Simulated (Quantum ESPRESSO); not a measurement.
# Angle-resolved view of monolayer GaS, part 4 of 8

How far below the vacuum do the levels of monolayer GaS lie, and where along the normal do they sit?

Quantum ESPRESSO 7.5; DFT, PBEsol, plane waves, ultrasoft GBRV pseudopotentials, scalar-relativistic (the session's first sound run).

So far. Step 2 (The crystal that the slab is cut from: self-consistent …): At this level the gap is 1.47 eV on the k-mesh of the self-consistent run, which can miss the band edges.

### Step 4. Projected DOS and spectra (continued)

Maxima picked by a test of local sharpness, so broad peaks and shoulders can be missing; peaks within 0.45 eV of a curve's cut are left out. Valence peaks, by row:

```
photon energy (eV)  binding energy (eV)  height (% of the maximum within 13 eV)  main shell  its share (%)
              21.2                6.569                                   33.78        S 3p          87.99
              21.2                4.169                                   57.27        S 3p          86.97
              21.2                3.619                                   58.34        S 3p          88.86
              21.2                2.469                                     100        S 3p          93.22
              21.2               0.9688                                   32.31        S 3p          87.01
              40.8                14.72                                   886.1       Ga 3d          98.46
              40.8                6.569                                   41.14        S 3p          50.43
              40.8                4.169                                   45.61        S 3p           76.2
              40.8                3.669                                   45.14        S 3p          79.91
              40.8                2.469                                   74.34        S 3p           87.5
              40.8               0.9688                                   25.05        S 3p          78.31
               100                14.72                                    1187       Ga 3d          99.56
               100                6.619                                   23.17        S 3p          55.76
               100                4.169                                   27.17        S 3p          80.14
               100                2.469                                   45.75        S 3p          89.05
               100               0.9688                                   15.04        S 3p          81.69
              1487                14.72                                   803.9       Ga 3d          98.07
              1487                12.57                                   98.91        S 3s          48.66
              1487                6.619                                   41.45       Ga 4s          46.17
              1487                4.169                                   30.81        S 3p          51.24
              1487                3.769                                   28.87        S 3p          55.06
              1487                2.469                                   41.57        S 3p          71.07
              1487               0.9688                                   16.96        S 3p          52.54
              9252                14.72                                   130.7       Ga 3d           79.5
              9252                12.42                                     100        S 3s          84.38
              9252                6.619                                   81.44       Ga 4s          77.68
              9252                5.369                                   17.51       Ga 4s          66.44
              9252                4.169                                   28.97       Ga 4s          42.94
              9252                2.919                                   24.97        S 3p          33.55
              9252                2.469                                   24.77        S 3p          38.06
              9252                1.769                                    23.3       Ga 4s          48.19
```

Recipe: projected DOS times atomic cross section and asymmetry factor (linear light, 54.7° from the polarisation), occupied states only, a Lorentzian width of 0.05 eV growing by 0.05 eV per eV of binding energy, and a resolution of 0.15 eV. Curves are cut 10 eV under the photon energy, above any shell that the free atom's threshold puts out of reach, or at the lower edge of the window: 11.2 eV at 21.2 eV, 16.9 eV at 40.8 eV, 16.9 eV at 100 eV, 16.9 eV at 1486.7 eV and 16.9 eV at 9251.7 eV. Matrix elements of the solid and inelastic losses aren't modelled, nor non-dipole terms, which matter above 3 keV.

How the area divides among the shells (%):

```
shell  21.2 eV  40.8 eV  100 eV  1486.7 eV  9251.7 eV
Ga 4p      9.9      1.2     0.2        2.1        4.8
Ga 3d      0.0     78.3    90.7       79.4       25.6
Ga 4s      0.2      1.5     0.5        3.4       27.8
 S 3s      0.0      7.1     2.2        9.0       37.0
 S 3p     90.0     11.9     6.4        6.1        4.7
```

### Step 5. Relaxing the atoms

System of this step: GaS. The cell holds 4 atoms: 2 S and 2 Ga. Its edges and angles: a = 3.585 Å, b = 3.585 Å, c = 19.650 Å, α = 90.0°, β = 90.0°, γ = 120.0°. It derives from GaS. How the cell was made: sheets cut from a layered crystal; 1 sheet. Regions: L1, 1 atom (1 S); L2, 1 atom (1 Ga); L3, 1 atom (1 Ga); rest, 1 atom (1 S). Vacuum lies along c.

Levels and vacuum steps follow bond lengths, so the atoms are relaxed first. A dispersion term is on.

Input file relax.in:

```
&control
  calculation = 'relax'
  prefix = 'pes'
  outdir = './tmp'
  pseudo_dir = './pp'
  tprnfor = .true.
  nstep = 45
  forc_conv_thr = 0.00117
/
&system
  ibrav = 0
  nat = 4
  ntyp = 2
  ecutwfc = 40.0
  ecutrho = 200.0
  occupations = 'smearing'
  nbnd = 33
  smearing = 'fd'
  degauss = 0.00147
  vdw_corr = 'dft-d3'
  dftd3_version = 4
/
&electrons
  conv_thr = 2.4e-08
  mixing_beta = 0.3
  electron_maxstep = 120
  mixing_mode = 'local-TF'
/
&ions
/
ATOMIC_SPECIES
S 32.0600 s_pbesol_v1.4.uspp.F.UPF
Ga 69.7230 ga_pbesol_v1.4.uspp.F.UPF
CELL_PARAMETERS angstrom
 3.585000000 0.000000000 0.000000000
 -1.792500000 3.104701073 0.000000000
 0.000000000 0.000000000 19.650000000
ATOMIC_POSITIONS crystal
S 0.666666667 0.333333333 0.618320611
Ga 0.333333333 0.666666667 0.563104326
Ga 0.333333333 0.666666667 0.436895674
S 0.666666667 0.333333333 0.381679389
K_POINTS automatic
6 6 1 0 0 0
```

Run with:

```console
OMP_NUM_THREADS=1 mpirun -n 4 pw.x -nk 4 -in relax.in > relax.out
```

Log:

```text
[banner, memory and clock lines left out]
Program PWSCF v.7.5 starts

          URL

     Message from routine setup:
     using ibrav=0 with symmetry is DISCOURAGED, use correct ibrav instead

     G-vector sticks info

     bravais-lattice index     =            0
     lattice parameter (alat)  =       6.7747  a.u.
     unit-cell volume          =    1475.9380 (a.u.)^3
     number of atoms/cell      =            4
     number of atomic types    =            2
     number of electrons       =        50.00
     number of Kohn-Sham states=           33
     kinetic-energy cutoff     =      40.0000  Ry
     charge density cutoff     =     200.0000  Ry
     scf convergence threshold =      2.4E-08
     mixing beta               =       0.3000
     number of iterations used =            8  local-TF  mixing
     energy convergence thresh.=      1.0E-04
     force convergence thresh. =      1.2E-03
     Exchange-correlation= SLA  PW   PSX  PSC
                           (   1   4  10   8   0   0   0)
     nstep                     =           45

     celldm(1)=   6.774668  celldm(2)=   0.000000  celldm(3)=   0.000000
     celldm(4)=   0.000000  celldm(5)=   0.000000  celldm(6)=   0.000000

     crystal axes: (cart. coord. in units of alat)
               a(1) = (   1.000000   0.000000   0.000000 )
               a(2) = (  -0.500000   0.866025   0.000000 )
               a(3) = (   0.000000   0.000000   5.481172 )

     reciprocal axes: (cart. coord. in units 2 pi/alat)
               b(1) = (  1.000000  0.577350 -0.000000 )
               b(2) = (  0.000000  1.154701  0.000000 )
               b(3) = (  0.000000 -0.000000  0.182443 )

     PseudoPot. # 1 for S  read from file:
     ./pp/s_pbesol_v1.4.uspp.F.UPF
     Pseudo is Ultrasoft + core correction, Zval =  6.0
     Generated by new atomic code, or converted to UPF format
     Using radial grid of  907 points,  6 beta functions with:
                l(1) =   0
                l(2) =   0
                l(3) =   1
                l(4) =   1
                l(5) =   2
                l(6) =   2
     Q(r) pseudized with  8 coefficients,  rinner =    1.300   1.300   1.300
                                                       1.300   1.300

     PseudoPot. # 2 for Ga read from file:
     ./pp/ga_pbesol_v1.4.uspp.F.UPF
     Pseudo is Ultrasoft + core correction, Zval = 19.0
     Generated by new atomic code, or converted to UPF format
     Using radial grid of  871 points,  6 beta functions with:
                l(1) =   0
                l(2) =   0
                l(3) =   1
                l(4) =   1
                l(5) =   2
                l(6) =   2
     Q(r) pseudized with  8 coefficients,  rinner =    1.250   1.250   1.250
                                                       1.250   1.250

     atomic species   valence    mass     pseudopotential
     S                 6.00    32.06000     S ( 1.00)
     Ga               19.00    69.72300     Ga( 1.00)

     12 Sym. Ops. (no inversion) found

   Cartesian axes

     site n.     atom                  positions (alat units)
         1        S      tau(   1) = (   0.5000000   0.2886751   3.3891213  )
         2        Ga     tau(   2) = (  -0.0000000   0.5773503   3.0864714  )
         3        Ga     tau(   3) = (  -0.0000000   0.5773503   2.3947001  )
         4        S      tau(   4) = (   0.5000000   0.2886751   2.0920502  )

     DFT-D3 Dispersion Correction (3-body terms):
       Reference C6 values for interpolation:

         atom   Coordination number   C6
         S          0.000           268.01
         S          0.995           261.99
         S          1.990           251.62
         Ga         0.000           967.50
         Ga         0.960           843.30
         Ga         1.931           515.75
         Ga         2.923           344.63

       Values used:

         atom   Coordination number  R0_AB[au]  C6      C8
         S          3.085            3.128    251.62  12327.26
         Ga         4.352            3.740    344.63  38742.75
         Ga         4.352            3.740    344.63  38742.75
         S          3.085            3.128    251.62  12327.26

         Molecular C6 ( Ry / a.u.^6 ) =      4729.62

     number of k points=     7  Fermi-Dirac smearing, width (Ry)=  0.0015
                       cart. coord. in units 2pi/alat
        k(    1) = (   0.0000000   0.0000000   0.0000000), wk =   0.0555556
        k(    2) = (   0.0000000   0.1924501   0.0000000), wk =   0.3333333
        k(    3) = (   0.0000000   0.3849002   0.0000000), wk =   0.3333333
        k(    4) = (   0.0000000  -0.5773503   0.0000000), wk =   0.1666667
        k(    5) = (   0.1666667   0.2886751   0.0000000), wk =   0.3333333
        k(    6) = (   0.1666667   0.4811252   0.0000000), wk =   0.6666667
        k(    7) = (   0.3333333   0.5773503   0.0000000), wk =   0.1111111

     Dense  grid:    70463 G-vectors     FFT dimensions: (  32,  32, 180)

     Smooth grid:    50603 G-vectors     FFT dimensions: (  27,  27, 150)

     Initial potential from superposition of free atoms

     starting charge      47.9999, renormalised to      50.0000

     negative rho (up, down):  2.196E-03 0.000E+00
     Starting wfcs are   32 randomized atomic wfcs +    1 random wfcs

     per-process dynamical memory:    64.3 Mb

     Self-consistent Calculation

     iteration #  1     ecut=    40.00 Ry     beta= 0.30
     Davidson diagonalization with overlap
     ethr =  1.00E-02,  avg # of iterations =  8.0

     negative rho (up, down):  3.988E-03 0.000E+00

     total energy              =    -878.61662157 Ry
     estimated scf accuracy    <       9.48435373 Ry

     iteration #  2     ecut=    40.00 Ry     beta= 0.30
     Davidson diagonalization with overlap
     ethr =  1.00E-02,  avg # of iterations =  1.7

     negative rho (up, down):  8.106E-03 0.000E+00

     total energy              =    -877.95143738 Ry
     estimated scf accuracy    <       2.78097003 Ry

     iteration #  3     ecut=    40.00 Ry     beta= 0.30
     Davidson diagonalization with overlap
     ethr =  5.56E-03,  avg # of iterations =  2.0

     negative rho (up, down):  1.516E-02 0.000E+00

     total energy              =    -878.15855438 Ry
     estimated scf accuracy    <       0.29665971 Ry

     iteration #  4     ecut=    40.00 Ry     beta= 0.30
     Davidson diagonalization with overlap
     ethr =  5.93E-04,  avg # of iterations =  3.7

     negative rho (up, down):  1.818E-02 0.000E+00

     total energy              =    -878.20029561 Ry
     estimated scf accuracy    <       0.14870793 Ry

[...]
k = 0.3333 0.5774 0.0000 (  6333 PWs)   bands (ev):

[...]
7.3970

     the Fermi energy is    -0.1322 ev

!    total energy              =    -878.24393938 Ry
[...]
smearing contrib. (-TS)   =       0.00000000 Ry
     internal energy E=F+TS    =    -878.24393938 Ry

     The total energy is F=E-TS. E is the sum of the following terms:
     one-electron contribution =   -3281.67241382 Ry
     hartree contribution      =    1642.99438367 Ry
     xc contribution           =    -112.72405989 Ry
     ewald contribution        =     873.20747724 Ry
     DFT-D3 Dispersion         =      -0.04932658 Ry

     convergence has been achieved in  10 iterations

[...]
Forces acting on atoms (cartesian axes, Ry/au):

     atom    1 type  1   force =     0.00000000   -0.00000000   -0.00208691
     atom    2 type  2   force =    -0.00000000   -0.00000000    0.00310882
     atom    3 type  2   force =    -0.00000000   -0.00000000   -0.00310882
     atom    4 type  1   force =     0.00000000   -0.00000000    0.00208691

     Total force =     0.005295     Total SCF correction =     0.000080
     Energy error            =      4.8E-05 Ry
     Gradient error          =      3.1E-03 Ry/Bohr

     number of scf cycles    =   6
     number of bfgs steps    =   5

     energy             old  =    -878.2438911726 Ry
     energy             new  =    -878.2439393802 Ry

     CASE: energy            _new < energy            _old

     new trust radius        =       0.0086644644 bohr
     new conv_thr            =       0.0000000002 Ry

ATOMIC_POSITIONS (crystal)
S                0.6666666670        0.3333333330        0.6163591013
Ga               0.3333333330        0.6666666670        0.5616761012
Ga               0.3333333330        0.6666666670        0.4383238988
S                0.6666666670        0.3333333330        0.3836408987

     XML data file
     NEW-OLD atomic charge density approx. for the potential

[...]
per-process dynamical memory:    68.0 Mb

     Self-consistent Calculation

[...]
Threshold (ethr) on eigenvalues was too large:
     Diagonalizing with lowered threshold

[...]
total energy              =    -878.24396777 Ry
[...]
iteration #  2     ecut=    40.00 Ry     beta= 0.30
     Davidson diagonalization with overlap
     ethr =  5.51E-09,  avg # of iterations =  1.0

[...]
total energy              =    -878.24396701 Ry
     estimated scf accuracy    <       0.00000170 Ry

     iteration #  3     ecut=    40.00 Ry     beta= 0.30
     Davidson diagonalization with overlap
     ethr =  3.40E-09,  avg # of iterations =  2.0

     negative rho (up, down):  3.528E-04 0.000E+00

     total energy              =    -878.24396717 Ry
     estimated scf accuracy    <       0.00000010 Ry

     iteration #  4     ecut=    40.00 Ry     beta= 0.30
     Davidson diagonalization with overlap
     ethr =  2.05E-10,  avg # of iterations =  2.0

     negative rho (up, down):  3.522E-04 0.000E+00

     total energy              =    -878.24396718 Ry
     estimated scf accuracy    <       0.00000002 Ry

     iteration #  5     ecut=    40.00 Ry     beta= 0.30
     Davidson diagonalization with overlap
     ethr =  4.93E-11,  avg # of iterations =  2.3

     negative rho (up, down):  3.479E-04 0.000E+00

     total energy              =    -878.24396719 Ry
     estimated scf accuracy    <          9.2E-09 Ry

     iteration #  6     ecut=    40.00 Ry     beta= 0.30
     Davidson diagonalization with overlap
     ethr =  1.85E-11,  avg # of iterations =  2.6

     negative rho (up, down):  3.444E-04 0.000E+00

     total energy              =    -878.24396720 Ry
     estimated scf accuracy    <          8.6E-09 Ry

     iteration #  7     ecut=    40.00 Ry     beta= 0.30
     Davidson diagonalization with overlap
     ethr =  1.72E-11,  avg # of iterations =  2.0

     negative rho (up, down):  3.402E-04 0.000E+00

     total energy              =    -878.24396720 Ry
     estimated scf accuracy    <          1.8E-09 Ry

     iteration #  8     ecut=    40.00 Ry     beta= 0.30
     Davidson diagonalization with overlap
     ethr =  3.65E-12,  avg # of iterations =  3.7

     negative rho (up, down):  3.392E-04 0.000E+00

     total energy              =    -878.24396720 Ry
     estimated scf accuracy    <          2.8E-10 Ry

     iteration #  9     ecut=    40.00 Ry     beta= 0.30
     Davidson diagonalization with overlap
     ethr =  5.61E-13,  avg # of iterations =  2.6

     negative rho (up, down):  3.391E-04 0.000E+00

     End of self-consistent calculation

          k = 0.0000 0.0000 0.0000 (  6279 PWs)   bands (ev):

[...]
5.5138

          k = 0.0000 0.1925 0.0000 (  6270 PWs)   bands (ev):

[...]
5.8323

          k = 0.0000 0.3849 0.0000 (  6308 PWs)   bands (ev):

[...]
6.8576

          k = 0.0000-0.5774 0.0000 (  6350 PWs)   bands (ev):

[...]
7.7040

          k = 0.1667 0.2887 0.0000 (  6297 PWs)   bands (ev):

[...]
6.0132

          k = 0.1667 0.4811 0.0000 (  6303 PWs)   bands (ev):

   -94.7485 -94.7482 -94.7472 -94.7469 -94.7138 -94.6971 -15.7201 -15.6443
   -15.5075 -15.4335 -15.3651 -15.3081 -15.3051 -15.2385 -15.1992 -15.0673
   -13.0479 -12.8970  -7.9631  -7.0632  -4.8043  -4.2709  -4.1225  -3.1176
    -2.2847   1.6992   2.3285   3.6444   4.1773   4.4251   6.0880   6.9446
     7.0817

          k = 0.3333 0.5774 0.0000 (  6333 PWs)   bands (ev):

   -94.7485 -94.7485 -94.7472 -94.7472 -94.7139 -94.6970 -15.7251 -15.6544
   -15.5053 -15.4444 -15.3516 -15.3170 -15.3076 -15.2242 -15.2129 -15.0610
   -12.7423 -12.6297  -8.0486  -7.1527  -5.6225  -5.2013  -3.5977  -2.9225
    -2.7399   1.3227   2.6338   3.6586   4.4436   5.9585   6.7938   7.3677
     7.3866

     the Fermi energy is    -0.1314 ev

!    total energy              =    -878.24396720 Ry
     estimated scf accuracy    <          6.1E-11 Ry
     smearing contrib. (-TS)   =       0.00000000 Ry
     internal energy E=F+TS    =    -878.24396720 Ry

     The total energy is F=E-TS. E is the sum of the following terms:
     one-electron contribution =   -3282.64364705 Ry
     hartree contribution      =    1643.48243598 Ry
     xc contribution           =    -112.72865608 Ry
     ewald contribution        =     873.69525921 Ry
     DFT-D3 Dispersion         =      -0.04935926 Ry

     convergence has been achieved in   9 iterations

     negative rho (up, down):  3.391E-04 0.000E+00

     Forces acting on atoms (cartesian axes, Ry/au):

     atom    1 type  1   force =     0.00000000    0.00000000   -0.00012272
     atom    2 type  2   force =    -0.00000000   -0.00000000    0.00055604
     atom    3 type  2   force =    -0.00000000   -0.00000000   -0.00055604
     atom    4 type  1   force =     0.00000000    0.00000000    0.00012272

     Total force =     0.000805     Total SCF correction =     0.000157
     SCF correction compared to forces is large: reduce conv_thr to get better values
     Energy error            =      2.8E-05 Ry
     Gradient error          =      5.6E-04 Ry/Bohr

     bfgs converged in   7 scf cycles and   6 bfgs steps
     (criteria: energy <  1.0E-04 Ry, force <  1.2E-03 Ry/Bohr)

     End of BFGS Geometry Optimization

     Final energy             =    -878.2439672043 Ry

     File ./tmp/pes.bfgs deleted, as requested
Begin final coordinates

ATOMIC_POSITIONS (crystal)
S                0.6666666670        0.3333333330        0.6163591013
Ga               0.3333333330        0.6666666670        0.5616761012
Ga               0.3333333330        0.6666666670        0.4383238988
S                0.6666666670        0.3333333330        0.3836408987
End final coordinates

     XML data file, charge density, pseudopotentials, collected wavefunctions

                                        0.00s GPU  (     694 calls)
```

The job ended after 72 s (4 MPI ranks of Intel Xeon 6975P-C (Granite Rapids), shared host).

Relaxation path:

```
step  energy less that of the first step (eV)  largest force (eV/Å)
   1                                   0.0000                0.2565
   2                                  -0.0027                0.1690
   3                                  -0.0053                0.1452
   4                                  -0.0082                0.1385
   5                                  -0.0101                0.1048
   6                                  -0.0108                0.0799
   7                                  -0.0112                0.0143
```

The atoms that moved most (Å):

```
atom     dx     dy      dz  length
  S4  0.000  0.000   0.039   0.039
  S1  0.000  0.000  -0.039   0.039
 Ga2  0.000  0.000  -0.028   0.028
 Ga3  0.000  0.000   0.028   0.028
```

Final coordinates:

```cif
data_structure
_symmetry_space_group_name_H-M 'P 1'
_symmetry_Int_Tables_number 1
_cell_length_a 3.5850
_cell_length_b 3.5850
_cell_length_c 19.6500
_cell_angle_alpha 90.000
_cell_angle_beta 90.000
_cell_angle_gamma 120.000
_cell_volume 218.71
loop_
_atom_site_label
_atom_site_type_symbol
_atom_site_fract_x
_atom_site_fract_y
_atom_site_fract_z
_atom_site_occupancy
S1 S 0.66667 0.33333 0.61636 1
Ga2 Ga 0.33333 0.66667 0.56168 1
Ga3 Ga 0.33333 0.66667 0.43832 1
S4 S 0.66667 0.33333 0.38364 1
```

A gap read on the k-mesh alone can miss the band edges.

Numbers from this step:

* free energy: -11949.1179 eV
* Fermi energy: -0.1314 eV
* gap on the k-mesh: 2.407 eV

The relaxation ends 2.8 meV an atom lower, with a largest force of 0.014 eV/Å.

[end of part 4 of 8]

[Logs are printed without paths, hosts, clocks, repeated set-up lines and the standing remarks that a program may print on its own settings, such as how far it seeks lower states.]

[Hosts, paths, dates, database ids (printed as entryN), source tags and the programs' standing remarks are cut or masked in the printed files.]

[Maps of the electrostatic potential energy from the unnamed code leave out the sawtooth potential of an applied field or a dipole correction, so their vacuum need not be flat; work functions include it.]
